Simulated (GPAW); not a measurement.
Entries from a set of simulations; values are calculated unless marked as measured.

### Bands by layer and vacuum level of monolayer T-MgI2

The cell holds 3 atoms: 2 I and 1 Mg. Cell: a = 4.100 Å, b = 4.100 Å, c = 18.440 Å, α = 90.0°, β = 90.0°, γ = 120.0°. It derives from MgI2. How the cell was made: sheets cut from a layered crystal; 1 sheet.; then relaxed. Regions: L1, 1 atom (1 I); L2, 1 atom (1 Mg); L3, 1 atom (1 I). Vacuum lies along c.

```xyz
3
Lattice="4.1004 0.0000 0.0000 -2.0502 3.5511 0.0000 0.0000 0.0000 18.4400" Properties=species:S:1:pos:R:3
I     0.0000    2.3674   10.9032
Mg    0.0000    0.0000    9.2200
I     2.0502    1.1837    7.5368
```

```yaml
method: DFT, PBEsol, PAW datasets of GPAW, plane waves, scalar-relativistic
program: GPAW 26.7.0
settings_of_one_run: cutoff 420 eV, 6×6×1 k-mesh, Fermi-Dirac occupations, smearing width 0.02 eV, gpaw pw, DOS method Gaussian, spectral half width 0.15 eV, supercell matrix ([1, 0, 0], [0, 1, 0], [0, 0, 1]), weights of the smooth orbitals' Fourier coefficients, renormalised
cost: 2 runs, 77 s in all on 4 MPI ranks of Arm Neoverse V1, shared host (the runs of this entry)
notes: Spin–orbit coupling is left out, which matters for the heavy atoms here. The affinity uses the Kohn–Sham gap, which is too small, so the true affinity is lower and the true ionisation potential usually higher.
ionisation_potential: 6.33 eV
electron_affinity_kohn_sham: 2.72 eV
```

The valence top of monolayer T-MgI2 lies 6.33 eV below the vacuum and the lowest empty level 2.72 eV. The gap on the path is indirect, from Γ to M.

[Logs are printed without paths, hosts, clocks, repeated set-up lines and the standing remarks that a program may print on its own settings, such as how far it seeks lower states.]

[Hosts, paths, dates, database ids (printed as entryN), source tags and the programs' standing remarks are cut or masked in the printed files.]

[Maps of the electrostatic potential energy from the unnamed code leave out the sawtooth potential of an applied field or a dipole correction, so their vacuum need not be flat; work functions include it.]
